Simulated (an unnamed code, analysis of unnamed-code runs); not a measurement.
# Migration in Li2O (Fm-3m): H turning about O, charge +1, part 2 of 4

How high is the barrier when H changes place in Li2O (Fm-3m)? The case: H turning about O, charge +1, in a cell of 81 host atoms with 1 H put in.

unnamed code; plane-wave PAW DFT, PBEsol; nudged elastic band between two relaxed defect structures at fixed charge in a uniform background; PAW set soft_1.

So far: The structure; Relaxation of the start point, charge +1.

### 3. Relaxation of the end point, charge +1

Level of this step: plane-wave PAW DFT, PBEsol; relaxation of all atoms of a defect supercell at fixed charge in a uniform background; PAW set soft_1 (unnamed code).

The end point is relaxed in the same cell and settings, so that the two energies compare. Atoms more than 3.2 Å from the middle of the hop start where the first relaxation left them, the nearer ones on or close to their ideal places, with small random displacements.

qp1.end/input.yaml reads:

```yaml
crystal:
  lattice:
    - [0.0, 6.86718926, 6.86718926]
    - [6.86718926, 0.0, 6.86718926]
    - [6.86718926, 6.86718926, 0.0]
  atoms:
    - { symbol: Li, position: [0.25038204, 0.24942664, 0.25062354] }
    - { symbol: Li, position: [0.08314809, 0.08129156, 0.08314345] }
[... 28 atom lines left out ...]
    - { symbol: Li, position: [0.58333333, 0.25, 0.58333333] }
[... 2 atom lines left out ...]
    - { symbol: Li, position: [0.58333333, 0.25, 0.91666667] }
[... 5 atom lines left out ...]
    - { symbol: Li, position: [0.58333333, 0.58333333, 0.58333333] }
[... 3 atom lines left out ...]
    - { symbol: Li, position: [0.41666667, 0.41666667, 0.75] }
[... 9 atom lines left out ...]
    - { symbol: O, position: [0.33333333, 0.66666667, 0.66666667] }
[... 3 atom lines left out ...]
    - { symbol: Li, position: [0.91666667, 0.25, 0.58333333] }
[... 3 atom lines left out ...]
    - { symbol: Li, position: [0.75, 0.08333333, 0.75] }
[... 5 atom lines left out ...]
    - { symbol: Li, position: [0.75, 0.41666667, 0.41666667] }
[... 2 atom lines left out ...]
    - { symbol: Li, position: [0.75, 0.41666667, 0.75] }
    - { symbol: O, position: [0.66666667, 0.33333333, 0.66666667] }
[... 8 atom lines left out ...]
    - { symbol: O, position: [0.66666667, 0.66666667, 0.66666667] }
    - { symbol: H, position: [0.666667, 0.43463, 0.666667] }
total_charge: 1
basis:
  ecutwfc: 420
  xc_grid: 2
hamiltonian:
  xc: pbesol
  pseudopotentials: { kind: paw, paw: { folder: soft_1 }, xc_functional: pbe }
kpoints:
  mp_grid: { grid: [1, 1, 1], shift: [0.25, 0.25, 0.25] }
scf:
  occupations: { method: fixed }
  max_iter: 120
output:
  forces: true
relax:
  f_tol: 0.02
  max_steps: 70
  random_displacement: { amplitude: 0.01, seed: 7426 }
```

The run is started by

```sh
dft run input.yaml --threads 4 --pin off --max-ram 8478MiB --backend cpu --events-out ev --progress --plain --runs-dir out
```

Numbers of over 12 decimals in the logs are rounded to 6 here.

Output:

```text
[...]
Crystal: 82 atoms, lattice volume = 647.690 Å³
Basis set: ecut = 420 eV, 12627 PW (Γ), exchange–correlation on 144×144×144 points (8 copies of the dense FFT grid, shifted against one another)
Bands: 244, of which v1, the nominal top of the filled ones, is band 162 counted from 1 (161 counted from 0)
Symmetry: 1 space group operations
k-points: 1
[...]
SCF iter   1: F=—  HF=-26203.788919 eV  |F-HF|=—  |Δ(HF+E_count)|=         —  Δρ=5.19e-2  dr2=1.37e1  ethr=3.10e-3  ⟨swp⟩=4.0  Hψ=800  notcnv=0  defer=77
[...]
SCF iter   8: F=-26204.322716 eV  HF=-26204.322715 eV  |F-HF|=1.12e-6  |Δ(HF+E_count)|=   5.59e-6  Δρ=5.01e-5  dr2=9.91e-6  ethr=3.09e-9  ⟨swp⟩=2.0  Hψ=650  notcnv=0
SCF 1 converged in 8 iterations: F = -26204.322716 eV  dr2 = 9.91e-6
[...]
--- Relaxed structure (10 steps of the walk, 9 accepted, 0 SCFs on fresh bases) ---
  F+E_penalty+E_count = -26206.41633294 eV   max|allowed force component| = 1.605e-3 eV/Å
  atoms:
    - { symbol: Li, position: [0.249153, 0.249656, 0.251043] }
    - { symbol: Li, position: [0.085028, 0.081536, 0.084418] }
[...]
- { symbol: Li, position: [0.580275, 0.248432, 0.577635] }
[...]
- { symbol: Li, position: [0.580614, 0.248784, 0.927198] }
[...]
- { symbol: Li, position: [0.564544, 0.613228, 0.578018] }
[...]
- { symbol: Li, position: [0.405718, 0.423712, 0.752816] }
[...]
- { symbol: Li, position: [0.945016, 0.232731, 0.578030] }
    [... 3 atoms left out ...]
    - { symbol: Li, position: [0.755519, 0.073899, 0.752819] }
    [... 5 atoms left out ...]
    - { symbol: Li, position: [0.754542, 0.422737, 0.389701] }
    [... 2 atoms left out ...]
    - { symbol: Li, position: [0.755657, 0.423854, 0.769545] }
    - { symbol: O, position: [0.666868, 0.335078, 0.665899] }
    [... 9 atoms left out ...]
    - { symbol: H, position: [0.738263, 0.406520, 0.597740] }
[key lines of the parts left out:]
SCF converged after 6 iterations
Free energy (F): -26206.416333 eV
Fermi energy:    2.967388 eV
```

Wall time 49 s (4 threads of Arm Neoverse V2, shared host); peak memory 1.1 GiB; 3.1 min of CPU time.

Step by step:

```csv
step,energy less that of the first step (eV),largest force component (eV/Å)
1,0.0000,4.0079
2,-1.1724,2.3925
3,-1.8418,1.7180
4,-2.0377,0.0929
5,-2.0629,0.2058
6,-2.0854,0.0477
7,-2.0927,0.0974
8,-2.0890,0.0496
9,-2.0934,0.0232
10,-2.0936,0.0016
```

Relaxation step 8 was tried and not accepted.

The atoms that moved most (Å, from the sites as typed, ahead of the random displacement):

```csv
atom,dx,dy,dz,length
H82,-0.667,0.018,0.298,0.731
Li71,0.183,0.173,0.088,0.266
Li40,0.168,-0.166,0.076,0.248
Li58,-0.156,0.158,0.076,0.235
Li68,-0.144,-0.154,0.073,0.223
Li44,0.067,-0.056,-0.027,0.091
Li34,0.063,0.053,-0.027,0.087
Li31,-0.051,-0.060,-0.032,0.085
```

Neighbours of H82 at the end:

```csv
atom,distance (Å)
O72,0.981
Li71,1.853
Li40,1.861
Li58,1.862
Li68,1.876
O81,2.587
O18,2.588
O78,2.624
O15,2.624
```

Read from the output:

* free energy: -26206.4163 eV
* r.m.s. move of the farther half of the atoms: 0.01934 Å
* largest move from the ideal geometry of this structure, a common shift of the far atoms taken out: 0.7380 Å

The relaxation gained 2.094 eV and ended with a largest force component of 0.0016 eV/Å. The end lies within 1 meV of the start.

(Part 2 of 4 ends here.)

[Logs are printed without paths, hosts, clocks, repeated set-up lines and the standing remarks that a program may print on its own settings, such as how far it seeks lower states.]

[Hosts, paths, dates, database ids (printed as entryN), source tags and the programs' standing remarks are cut or masked in the printed files.]
